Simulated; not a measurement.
# Ti_Al (−1) in a 72-atom cell of AlN (P6_3mc)

How does the lattice of AlN (P6_3mc) respond to Ti_Al at charge −1, and which states lie at the filling edge? The model is a cell of 72 host atoms with 1 Al taken out and 1 Ti put in.

Calculated with an electronic-structure code; plane-wave PAW DFT, r2SCAN; relaxation and single points of a defect supercell at fixed charge in a uniform background.

## Step 1: Set-up

The cell holds 72 atoms: 35 Al, 36 N and 1 Ti. Cell: a = 9.320 Å, b = 9.320 Å, c = 9.956 Å, α = 90.0°, β = 90.0°, γ = 120.0°. It derives from AlN (space group P6_3mc). Nearest the centre at fractional (0.444, 0.556, 0.500): Ti34 at 0.00 Å, N11 at 1.89 Å, N43 at 1.89 Å, N35 at 1.89 Å, N40 at 1.90 Å, Al9 at 3.07 Å, Al13 at 3.07 Å, Al41 at 3.07 Å. The cell carries charge −1.

Structure file:

```xyz
72
Lattice="9.3196 0.0000 0.0000 -4.6598 8.0710 0.0000 0.0000 0.0000 9.9565" Properties=species:S:1:pos:R:3 pbc="T T T"
Al    1.5533    0.8968    2.4852
Al    0.0000    1.7936    4.9743
N     1.5533    0.8968    4.3848
N     0.0000    1.7936    1.8957
Al    1.5533    0.8968    7.4634
Al    0.0000    1.7936    9.9525
N     1.5533    0.8968    9.3631
N     0.0000    1.7936    6.8739
Al    0.0000    3.5871    2.4852
Al   -1.5533    4.4839    4.9743
N     0.0000    3.5871    4.3848
N    -1.5533    4.4839    1.8957
Al    0.0000    3.5871    7.4634
Al   -1.5533    4.4839    9.9525
N     0.0000    3.5871    9.3631
N    -1.5533    4.4839    6.8739
Al   -1.5533    6.2774    2.4852
Al   -3.1065    7.1742    4.9743
N    -1.5533    6.2774    4.3848
N    -3.1065    7.1742    1.8957
Al   -1.5533    6.2774    7.4634
Al   -3.1065    7.1742    9.9525
N    -1.5533    6.2774    9.3631
N    -3.1065    7.1742    6.8739
Al    4.6598    0.8968    2.4852
Al    3.1065    1.7936    4.9743
N     4.6598    0.8968    4.3848
N     3.1065    1.7936    1.8957
Al    4.6598    0.8968    7.4634
Al    3.1065    1.7936    9.9525
N     4.6598    0.8968    9.3631
N     3.1065    1.7936    6.8739
Al    3.1065    3.5871    2.4852
Ti    1.5533    4.4839    4.9743
N     3.1065    3.5871    4.3848
N     1.5533    4.4839    1.8957
Al    3.1065    3.5871    7.4634
Al    1.5533    4.4839    9.9525
N     3.1065    3.5871    9.3631
N     1.5533    4.4839    6.8739
Al    1.5533    6.2774    2.4852
Al    0.0000    7.1742    4.9743
N     1.5533    6.2774    4.3848
N     0.0000    7.1742    1.8957
Al    1.5533    6.2774    7.4634
Al    0.0000    7.1742    9.9525
N     1.5533    6.2774    9.3631
N     0.0000    7.1742    6.8739
Al    7.7663    0.8968    2.4852
Al    6.2130    1.7936    4.9743
N     7.7663    0.8968    4.3848
N     6.2130    1.7936    1.8957
Al    7.7663    0.8968    7.4634
Al    6.2130    1.7936    9.9525
N     7.7663    0.8968    9.3631
N     6.2130    1.7936    6.8739
Al    6.2130    3.5871    2.4852
Al    4.6598    4.4839    4.9743
N     6.2130    3.5871    4.3848
N     4.6598    4.4839    1.8957
Al    6.2130    3.5871    7.4634
Al    4.6598    4.4839    9.9525
N     6.2130    3.5871    9.3631
N     4.6598    4.4839    6.8739
Al    4.6598    6.2774    2.4852
Al    3.1065    7.1742    4.9743
N     4.6598    6.2774    4.3848
N     3.1065    7.1742    1.8957
Al    4.6598    6.2774    7.4634
Al    3.1065    7.1742    9.9525
N     4.6598    6.2774    9.3631
N     3.1065    7.1742    6.8739
```

Known beforehand: the electronic dielectric constant, (4.49, 4.49, 4.72), and the static one, (8.15, 8.15, 9.65), computed on the host (DFPT, PBEsol, on the r2SCAN cell), and a cell off the functional's own equilibrium shifts the ionic part.

The cell's shortest repeat is 9.3 Å.

## Step 2: Relaxing the atoms, r2SCAN

Random displacements of about 0.05 Å break the site symmetry at the start, so that the relaxation can reach a distorted minimum if there is one. Forces are taken at one point at (¼, ¼, ¼). The cell holds 1 electron more than the neutral one, with a uniform background that keeps it neutral on the whole.

File qm1.relax/input.yaml:

```yaml
crystal:
  lattice:
    - [9.31956554, 9.0e-08, 0.0]
    - [-4.65978284, 8.07098046, 0.0]
    - [0.0, 0.0, 9.95647772]
  atoms:
    - { symbol: Al, position: [0.22222222, 0.11111111, 0.24960167] }
    - { symbol: Al, position: [0.11111111, 0.22222222, 0.49960167] }
    - { symbol: "N", position: [0.22222222, 0.11111111, 0.44039833] }
    - { symbol: "N", position: [0.11111111, 0.22222222, 0.19039833] }
    - { symbol: Al, position: [0.22222222, 0.11111111, 0.74960167] }
    - { symbol: Al, position: [0.11111111, 0.22222222, 0.99960167] }
    - { symbol: "N", position: [0.22222222, 0.11111111, 0.94039833] }
    - { symbol: "N", position: [0.11111111, 0.22222222, 0.69039833] }
    - { symbol: Al, position: [0.22222222, 0.44444444, 0.24960167] }
    - { symbol: Al, position: [0.11111111, 0.55555556, 0.49960167] }
    - { symbol: "N", position: [0.22222222, 0.44444444, 0.44039833] }
    - { symbol: "N", position: [0.11111111, 0.55555556, 0.19039833] }
    - { symbol: Al, position: [0.22222222, 0.44444444, 0.74960167] }
    - { symbol: Al, position: [0.11111111, 0.55555556, 0.99960167] }
    - { symbol: "N", position: [0.22222222, 0.44444444, 0.94039833] }
    - { symbol: "N", position: [0.11111111, 0.55555556, 0.69039833] }
    - { symbol: Al, position: [0.22222222, 0.77777778, 0.24960167] }
    - { symbol: Al, position: [0.11111111, 0.88888889, 0.49960167] }
    - { symbol: "N", position: [0.22222222, 0.77777778, 0.44039833] }
    - { symbol: "N", position: [0.11111111, 0.88888889, 0.19039833] }
    - { symbol: Al, position: [0.22222222, 0.77777778, 0.74960167] }
    - { symbol: Al, position: [0.11111111, 0.88888889, 0.99960167] }
    - { symbol: "N", position: [0.22222222, 0.77777778, 0.94039833] }
    - { symbol: "N", position: [0.11111111, 0.88888889, 0.69039833] }
    - { symbol: Al, position: [0.55555556, 0.11111111, 0.24960167] }
    - { symbol: Al, position: [0.44444444, 0.22222222, 0.49960167] }
    - { symbol: "N", position: [0.55555556, 0.11111111, 0.44039833] }
    - { symbol: "N", position: [0.44444444, 0.22222222, 0.19039833] }
    - { symbol: Al, position: [0.55555556, 0.11111111, 0.74960167] }
    - { symbol: Al, position: [0.44444444, 0.22222222, 0.99960167] }
    - { symbol: "N", position: [0.55555556, 0.11111111, 0.94039833] }
    - { symbol: "N", position: [0.44444444, 0.22222222, 0.69039833] }
    - { symbol: Al, position: [0.55555556, 0.44444444, 0.24960167] }
    - { symbol: Ti, position: [0.44444444, 0.55555556, 0.49960167] }
    - { symbol: "N", position: [0.55555556, 0.44444444, 0.44039833] }
    - { symbol: "N", position: [0.44444444, 0.55555556, 0.19039833] }
    - { symbol: Al, position: [0.55555556, 0.44444444, 0.74960167] }
    - { symbol: Al, position: [0.44444444, 0.55555556, 0.99960167] }
    - { symbol: "N", position: [0.55555556, 0.44444444, 0.94039833] }
    - { symbol: "N", position: [0.44444444, 0.55555556, 0.69039833] }
    - { symbol: Al, position: [0.55555556, 0.77777778, 0.24960167] }
    - { symbol: Al, position: [0.44444444, 0.88888889, 0.49960167] }
    - { symbol: "N", position: [0.55555556, 0.77777778, 0.44039833] }
    - { symbol: "N", position: [0.44444444, 0.88888889, 0.19039833] }
    - { symbol: Al, position: [0.55555556, 0.77777778, 0.74960167] }
    - { symbol: Al, position: [0.44444444, 0.88888889, 0.99960167] }
    - { symbol: "N", position: [0.55555556, 0.77777778, 0.94039833] }
    - { symbol: "N", position: [0.44444444, 0.88888889, 0.69039833] }
    - { symbol: Al, position: [0.88888889, 0.11111111, 0.24960167] }
    - { symbol: Al, position: [0.77777778, 0.22222222, 0.49960167] }
    - { symbol: "N", position: [0.88888889, 0.11111111, 0.44039833] }
    - { symbol: "N", position: [0.77777778, 0.22222222, 0.19039833] }
    - { symbol: Al, position: [0.88888889, 0.11111111, 0.74960167] }
    - { symbol: Al, position: [0.77777778, 0.22222222, 0.99960167] }
    - { symbol: "N", position: [0.88888889, 0.11111111, 0.94039833] }
    - { symbol: "N", position: [0.77777778, 0.22222222, 0.69039833] }
    - { symbol: Al, position: [0.88888889, 0.44444444, 0.24960167] }
    - { symbol: Al, position: [0.77777778, 0.55555556, 0.49960167] }
    - { symbol: "N", position: [0.88888889, 0.44444444, 0.44039833] }
    - { symbol: "N", position: [0.77777778, 0.55555556, 0.19039833] }
    - { symbol: Al, position: [0.88888889, 0.44444444, 0.74960167] }
    - { symbol: Al, position: [0.77777778, 0.55555556, 0.99960167] }
    - { symbol: "N", position: [0.88888889, 0.44444444, 0.94039833] }
    - { symbol: "N", position: [0.77777778, 0.55555556, 0.69039833] }
    - { symbol: Al, position: [0.88888889, 0.77777778, 0.24960167] }
    - { symbol: Al, position: [0.77777778, 0.88888889, 0.49960167] }
    - { symbol: "N", position: [0.88888889, 0.77777778, 0.44039833] }
    - { symbol: "N", position: [0.77777778, 0.88888889, 0.19039833] }
    - { symbol: Al, position: [0.88888889, 0.77777778, 0.74960167] }
    - { symbol: Al, position: [0.77777778, 0.88888889, 0.99960167] }
    - { symbol: "N", position: [0.88888889, 0.77777778, 0.94039833] }
    - { symbol: "N", position: [0.77777778, 0.88888889, 0.69039833] }
  host:
    repeats: [3, 3, 2]
    atoms:
      - { symbol: Al, position: [0.66666667, 0.33333333, 0.49920333] }
      - { symbol: Al, position: [0.33333333, 0.66666667, 0.99920333] }
      - { symbol: "N", position: [0.66666667, 0.33333333, 0.88079667] }
      - { symbol: "N", position: [0.33333333, 0.66666667, 0.38079667] }
total_charge: -1
basis:
  ecutwfc: 500
  xc_grid: 2
hamiltonian:
  xc: r2scan
  pseudopotentials: { kind: paw, paw: { folder: soft_1 } }
kpoints:
  mp_grid: { grid: [1, 1, 1], shift: [0.25, 0.25, 0.25] }
scf:
  occupations: { method: fixed }
  max_iter: 100
output:
  forces: true
  charged_corrections:
    epsilon: [4.49, 4.49, 4.72]
    static_epsilon: [8.15, 8.15, 9.65]
    defect_position: [0.444444, 0.555556, 0.499602]
relax:
  f_tol: 0.02
  max_steps: 80
  random_displacement: { amplitude: 0.05, seed: 7207 }
checkpoint:
  write: "../qm1.relax.run"
  compress: false
  write_wavefunctions: true
  write_every: 100000
```

Launch:

```bash
$ dft run input.yaml --threads 4 --pin off --max-ram 7536MiB --backend cpu --events-out ev --progress --plain --runs-dir out
```

Numbers of over 12 decimals in the logs are rounded to 6 here.

The log of the run:

```text
[... repeated set-up lines and file paths are left out, and long positions are rounded to six places ...]
Engine: dft, aarch64-unknown-linux-gnu
Pseudopotentials: kind: paw
Pseudopotential: Al, paw, valence charge 3, recommended cutoff 500 eV (meta_gga), soft_1/Al.paw
Pseudopotential: N, paw, valence charge 5, recommended cutoff 500 eV (meta_gga), soft_1/N.paw
Pseudopotential: Ti, paw, valence charge 12, recommended cutoff 500 eV (meta_gga), soft_1/Ti.paw
Functional definition: r2SCAN
  parameter k0 = 0.174
  parameter k1 = 0.065
  parameter a1 = 4.9479
  exchange = r2scan_x(k0 = k0, k1 = k1, a1 = a1)
  correlation = r2scan_c
Crystal: 72 atoms, lattice volume = 748.907 Å³
Basis set: ecut = 500 eV, 18913 PW (Γ), exchange–correlation on 144×144×150 points (8 copies of the dense FFT grid, shifted against one another)
Bands: 221, of which v1, the nominal top of the filled ones, is band 149 counted from 1 (148 counted from 0)
Symmetry: 1 space group operations
k-points: 1
Non-local potential: Al, projectors of the file, l = 0: 2, l = 1: 2, l = 2: 1
Non-local potential: N, projectors of the file, l = 0: 2, l = 1: 2, l = 2: 1
Non-local potential: Ti, projectors of the file, l = 0: 3, l = 1: 2, l = 2: 3, l = 3: 1
PAW form: soft (Blöchl's): semilocal exchange-correlation on the pseudo side does not see the compensation charge
PAW frozen core: Al, regenerated for the run's functional (the file was generated under x = pbe(κ = 0.804, μ = 0.219515), c = pbe(β = 0.066725))
PAW frozen core: N, regenerated for the run's functional (the file was generated under x = pbe(κ = 0.804, μ = 0.219515), c = pbe(β = 0.066725))
PAW frozen core: Ti, regenerated for the run's functional (the file was generated under x = pbe(κ = 0.804, μ = 0.219515), c = pbe(β = 0.066725))
PAW one-centre angular grid: Al, 302 points (default); XC on 160 Gauss nodes
PAW one-centre angular grid: N, 302 points (default); XC on 160 Gauss nodes
PAW one-centre angular grid: Ti, 590 points (default); XC on 160 Gauss nodes
Initial density: superposition of atomic densities (chi_scale 0.1, normalization cell, long waves kept (reshape's long-wave potential 0.26 eV rms))
Initial wavefunctions: pseudopotential atomic-orbital guess
Functional: x = r2scan, c = r2scan; τ floored in thin density (d = 2e-4 eV/Å³)
SCF iter   1: F=—  HF=-35411.862944 eV  |F-HF|=—  |Δ(HF+E_count)|=         —  Δρ=1.34e-1  dr2=1.80e2  dr2_τ=1.90e1  ethr=3.10e-3  ⟨swp⟩=6.0  Hψ=751  notcnv=0  defer=68
preconditioner: auto → Resta (q_TF=auto, 2.340 Å⁻¹)  ε∞=3.4  [insulator: Δε(μ)=0.034 eV  Ē_g=14.811 eV  n_scr=162 (ndim 8)  ℏωp=23.1 eV  f_vac=0.000  ε∞_Penn≈3.4]
SCF iter   2: F=—  HF=-35370.918473 eV  |F-HF|=—  |Δ(HF+E_count)|=    4.09e1  Δρ=5.40e-2  dr2=1.86e1  dr2_τ=3.82e0  ethr=3.10e-3  ⟨swp⟩=4.0  Hψ=392  notcnv=0  defer=70
SCF iter   3: F=—  HF=-35374.633199 eV  |F-HF|=—  |Δ(HF+E_count)|=    3.71e0  Δρ=4.47e-2  dr2=1.76e1  dr2_τ=9.04e-1  ethr=3.10e-3  ⟨swp⟩=3.0  Hψ=385  notcnv=0  defer=69
SCF iter   4: F=—  HF=-35373.959495 eV  |F-HF|=—  |Δ(HF+E_count)|=   6.74e-1  Δρ=2.51e-2  dr2=5.12e0  dr2_τ=3.19e-1  ethr=3.10e-3  ⟨swp⟩=3.0  Hψ=392  notcnv=0  defer=66
SCF iter   5: F=—  HF=-35373.678579 eV  |F-HF|=—  |Δ(HF+E_count)|=   2.81e-1  Δρ=1.19e-2  dr2=9.08e-1  dr2_τ=2.65e-2  ethr=1.72e-3  ⟨swp⟩=2.0  Hψ=234  notcnv=0  defer=67
SCF iter   6: F=—  HF=-35373.631404 eV  |F-HF|=—  |Δ(HF+E_count)|=   4.72e-2  Δρ=4.35e-3  dr2=1.73e-1  dr2_τ=1.05e-2  ethr=3.05e-4  ⟨swp⟩=3.0  Hψ=311  notcnv=0  defer=70
SCF iter   7: F=—  HF=-35373.625146 eV  |F-HF|=—  |Δ(HF+E_count)|=   6.26e-3  Δρ=3.69e-3  dr2=8.69e-2  dr2_τ=4.80e-3  ethr=5.82e-5  ⟨swp⟩=3.0  Hψ=308  notcnv=0  defer=70
SCF iter   8: F=—  HF=-35373.623353 eV  |F-HF|=—  |Δ(HF+E_count)|=   1.79e-3  Δρ=1.98e-3  dr2=2.41e-2  dr2_τ=2.19e-3  ethr=2.92e-5  ⟨swp⟩=3.0  Hψ=309  notcnv=0  defer=70
SCF iter   9: F=—  HF=-35373.622823 eV  |F-HF|=—  |Δ(HF+E_count)|=   5.30e-4  Δρ=1.22e-3  dr2=8.61e-3  dr2_τ=5.24e-4  ethr=8.07e-6  ⟨swp⟩=2.0  Hψ=159  notcnv=0  defer=70
SCF iter  10: F=—  HF=-35373.622058 eV  |F-HF|=—  |Δ(HF+E_count)|=   7.66e-4  Δρ=5.50e-4  dr2=2.08e-3  dr2_τ=5.52e-5  ethr=2.89e-6  ⟨swp⟩=2.0  Hψ=222  notcnv=0  defer=70
SCF iter  11: F=—  HF=-35373.622015 eV  |F-HF|=—  |Δ(HF+E_count)|=   4.29e-5  Δρ=1.25e-4  dr2=9.62e-5  dr2_τ=9.59e-6  ethr=6.99e-7  ⟨swp⟩=2.0  Hψ=157  notcnv=0  defer=70
SCF iter  12: F=—  HF=-35373.622029 eV  |F-HF|=—  |Δ(HF+E_count)|=   1.46e-5  Δρ=6.53e-5  dr2=3.26e-5  dr2_τ=1.00e-6  ethr=3.23e-8  ⟨swp⟩=2.0  Hψ=305  notcnv=0  defer=70
SCF iter  13: F=-35373.622030 eV  HF=-35373.622030 eV  |F-HF|=6.73e-8  |Δ(HF+E_count)|=   1.02e-6  Δρ=1.18e-5  dr2=5.90e-7  dr2_τ=8.11e-8  ethr=3.36e-9  ⟨swp⟩=3.0  Hψ=532  notcnv=0
SCF 1 converged in 13 iterations: F = -35373.622030 eV  dr2 = 5.90e-7
  greatest PAW one-centre occupation: 1.001 electrons in one spin orbital (limit 2), on the Ti atom at site 33 (counted from 0), in its partial waves of l = 1
relax step   1: F+E_penalty+E_count = -35373.62203038 eV  Δ(F+E_penalty+E_count) = +0.000e0 eV  max|allowed force component| = 3.539e0 eV/Å  Δτ_max = 0.0000 Å  (13 SCF iters, dr2 threshold 1.00e-5 eV, accepted)
[...]
relax step   5: F+E_penalty+E_count = -35376.73348557 eV  Δ(F+E_penalty+E_count) = -2.105e-2 eV  max|allowed force component| = 2.025e-1 eV/Å  Δτ_max = 0.0238 Å  (6 SCF iters, dr2 threshold 6.92e-6 eV, accepted)
relax step   6: F+E_penalty+E_count = -35376.73957497 eV  Δ(F+E_penalty+E_count) = -6.089e-3 eV  max|allowed force component| = 8.438e-2 eV/Å  Δτ_max = 0.0161 Å  (6 SCF iters, dr2 threshold 2.56e-6 eV, accepted)
relax step   7: F+E_penalty+E_count = -35376.74371153 eV  Δ(F+E_penalty+E_count) = -4.137e-3 eV  max|allowed force component| = 5.851e-2 eV/Å  Δτ_max = 0.0146 Å  (6 SCF iters, dr2 threshold 1.24e-6 eV, accepted)
relax step   8: F+E_penalty+E_count = -35376.74502587 eV  Δ(F+E_penalty+E_count) = -1.314e-3 eV  max|allowed force component| = 2.646e-2 eV/Å  Δτ_max = 0.0123 Å  (6 SCF iters, dr2 threshold 5.95e-7 eV, accepted)
[...]
relax step   9: F+E_penalty+E_count = -35376.74515888 eV  Δ(F+E_penalty+E_count) = -1.330e-4 eV  max|allowed force component| = 1.088e-2 eV/Å  Δτ_max = 0.0038 Å  (6 SCF iters, accepted)
NSCF: frozen V_eff on 1 k-points
the band table was solved once a step of the walk had ended and its energy, with any forces and stress, was formed, with the checks that follow a solve (1229 applications of the Hamiltonian). They found nothing against the state; [...]
iter 1 solved again at ethr=1.30e-11 eV; its pass at ethr=3.10e-3 eV (dr2=3.89e-8 eV) is discarded
SCF iter   1: F=—  HF=-35376.745159 eV  |F-HF|=—  |Δ(HF+E_count)|=         —  Δρ=2.51e-6  dr2=3.86e-8  dr2_τ=5.43e-9  ethr=1.30e-11  ⟨swp⟩=1.0  Hψ=617  notcnv=0
SCF iter   2: F=-35376.745159 eV  HF=-35376.745159 eV  |F-HF|=3.43e-9  |Δ(HF+E_count)|=   5.86e-9  Δρ=1.37e-6  dr2=1.04e-8  dr2_τ=1.03e-9  ethr=1.30e-11  ⟨swp⟩=3.0  Hψ=522  notcnv=0
SCF 10 converged in 2 iterations: F = -35376.745159 eV  dr2 = 1.04e-8
NSCF: frozen V_eff on 1 k-points
the band table was solved once a step of the walk had ended and its energy, with any forces and stress, was formed, with the checks that follow a solve (791 applications of the Hamiltonian). They found nothing against the state; [...]
SCF converged after 2 iterations
Free energy (F): -35376.745159 eV
Harris-Foulkes:  -35376.745159 eV  (|F-HF|=3.43e-9)
Internal energy: -35376.745159 eV  (E = F + TS)
E sigma→0 (E₀):  -35376.745159 eV
Fermi energy:    11.390138 eV
--- Per-component energies (eV) ---
  E_band       = 232.176286
  E_kinetic    = 5959.120860
  E_local      = -9018.292214  (includes V_loc(G=0)·N_el)
  E_nonlocal   = 1626.201804
  E_hartree    = 3441.694215
  E_xc         = -3555.237108
  E_vxc        = -4389.672541  (∫ρ·V_xc dr)
  E_paw        = -22357.757699  (= ΣΔE_a)
  E_vpaw       = -1064.877719  (= ΣTr[D̂ρ^β])
  E_aug_tail   = 0.000349  (compensation charges beyond the density's cutoff)
  E_vtau       = 236.309684  (kinetic-family band-sum trace: ∫τ·v_τ [+ j·A + Jᵃ·Aᵃ] dr)
  E_ewald      = -11469.053793
  E_core_change = -3.421573  (= ΣΔE_core)
  E_smearing   = -0.000000  (= −TS)
  E_closure    = -0.000000  (closes the sum)
  E_deformation_potential = -17.429463  (in the stress; not in F)
  Σ components = -35376.745159   (vs F -35376.745159, Δ=0.00e0)
--- Forces (eV/Å), atoms counted from 1 ---
  atom   1  Al    -0.00078240    -0.00157494    -0.00017390
  atom   2  Al     0.00203546    -0.00137616     0.00340070
  [... 6 atoms left out ...]
  atom   9  Al     0.00442476     0.00048313    -0.00185000
  [... 1 atom left out ...]
  atom  11  N     -0.00106858    -0.00224005    -0.00117007
  [... 1 atom left out ...]
  atom  13  Al     0.00005351     0.00054631     0.00336575
  [... 20 atoms left out ...]
  atom  34  Ti     0.00838750     0.01085525     0.00482927
  atom  35  N      0.00616904     0.00027534    -0.00239013
  [... 1 atom left out ...]
  atom  37  Al    -0.00596418    -0.00073076    -0.00281417
  [... 2 atoms left out ...]
  atom  40  N     -0.00110904     0.00004242     0.00899949
  atom  41  Al     0.00452768    -0.00150068    -0.00012650
  [... 1 atom left out ...]
  atom  43  N      0.00379347    -0.00045258    -0.00004063
  [... 1 atom left out ...]
  atom  45  Al    -0.00609655    -0.00530784    -0.00168969
  [... 27 atoms left out ...]
  max |Σ_I F_I| component: 6.79e-3 eV/Å
--- Charged-cell corrections in eV (Makov–Payne, q = -1.000 e, ε = [8.150, 8.150, 9.650]) ---
  F (periodic)     = -35376.745159  (uncorrected; the corrections below are reported, never added to it)
  E_corr1          = +0.262777  (monopole, q²α_M/2ε̄L, of the cell on which ε is isotropic)
  F Makov-Payne    = -35376.482381  (F + E_corr1; no measured alignment; for a localised charge, not one spread in a band: unchecked)
  no potential alignment in this run, which stands beside a crystal: run the host's input off dft write-host-input, and read the two finished runs by dft place-levels (neither reads a slab, a wire or a sheet, whose cell leaves a vacuum)
--- Band table (eV) ---
  k-point 0: bands = ["-48.8618", "-24.6385", "-24.2236", "-23.7170", [... 213 left out ...] "17.8846", "17.9088", "17.9223", "17.9721"]
--- Relaxed structure (9 steps of the walk, 9 accepted, 0 SCFs on fresh bases) ---
  F+E_penalty+E_count = -35376.74515888 eV   max|allowed force component| = 1.088e-2 eV/Å
  atoms:
    - { symbol: Al, position: [0.221388, 0.110678, 0.250838] }
    - { symbol: Al, position: [0.106802, 0.221003, 0.501899] }
    [... 6 atoms left out ...]
    - { symbol: Al, position: [0.219151, 0.443038, 0.254328] }
    [... 1 atom left out ...]
    - { symbol: N, position: [0.205783, 0.436867, 0.441908] }
    [... 1 atom left out ...]
    - { symbol: Al, position: [0.221221, 0.443757, 0.750296] }
    [... 20 atoms left out ...]
    - { symbol: Ti, position: [0.468830, 0.566774, 0.485301] }
    - { symbol: N, position: [0.559393, 0.430582, 0.428322] }
    [... 1 atom left out ...]
    - { symbol: Al, position: [0.556100, 0.447777, 0.750788] }
    [... 2 atoms left out ...]
    - { symbol: N, position: [0.440772, 0.553093, 0.701189] }
    - { symbol: Al, position: [0.556121, 0.782249, 0.242616] }
    [... 1 atom left out ...]
    - { symbol: N, position: [0.559332, 0.795568, 0.428582] }
    [... 1 atom left out ...]
    - { symbol: Al, position: [0.556125, 0.774401, 0.750301] }
    [... 27 atoms left out ...]
```

The job ended after 2.3 min (4 threads of Arm Neoverse V1, shared host; peak memory 1.7 GiB).

(Part 1 of 2 ends here.)

[Logs are printed without paths, hosts, clocks, repeated set-up lines and the standing remarks that a program may print on its own settings, such as how far it seeks lower states.]

[Hosts, paths, dates, database ids (printed as entryN), source tags and the programs' standing remarks are cut or masked in the printed files.]

[A defect's name tells the site on which it was built; relaxed atoms can leave that site.]

[For some hosts the program warned that the k-mesh of the response run may be too coarse for force constants and the static dielectric constant; such warnings are not shown here.]
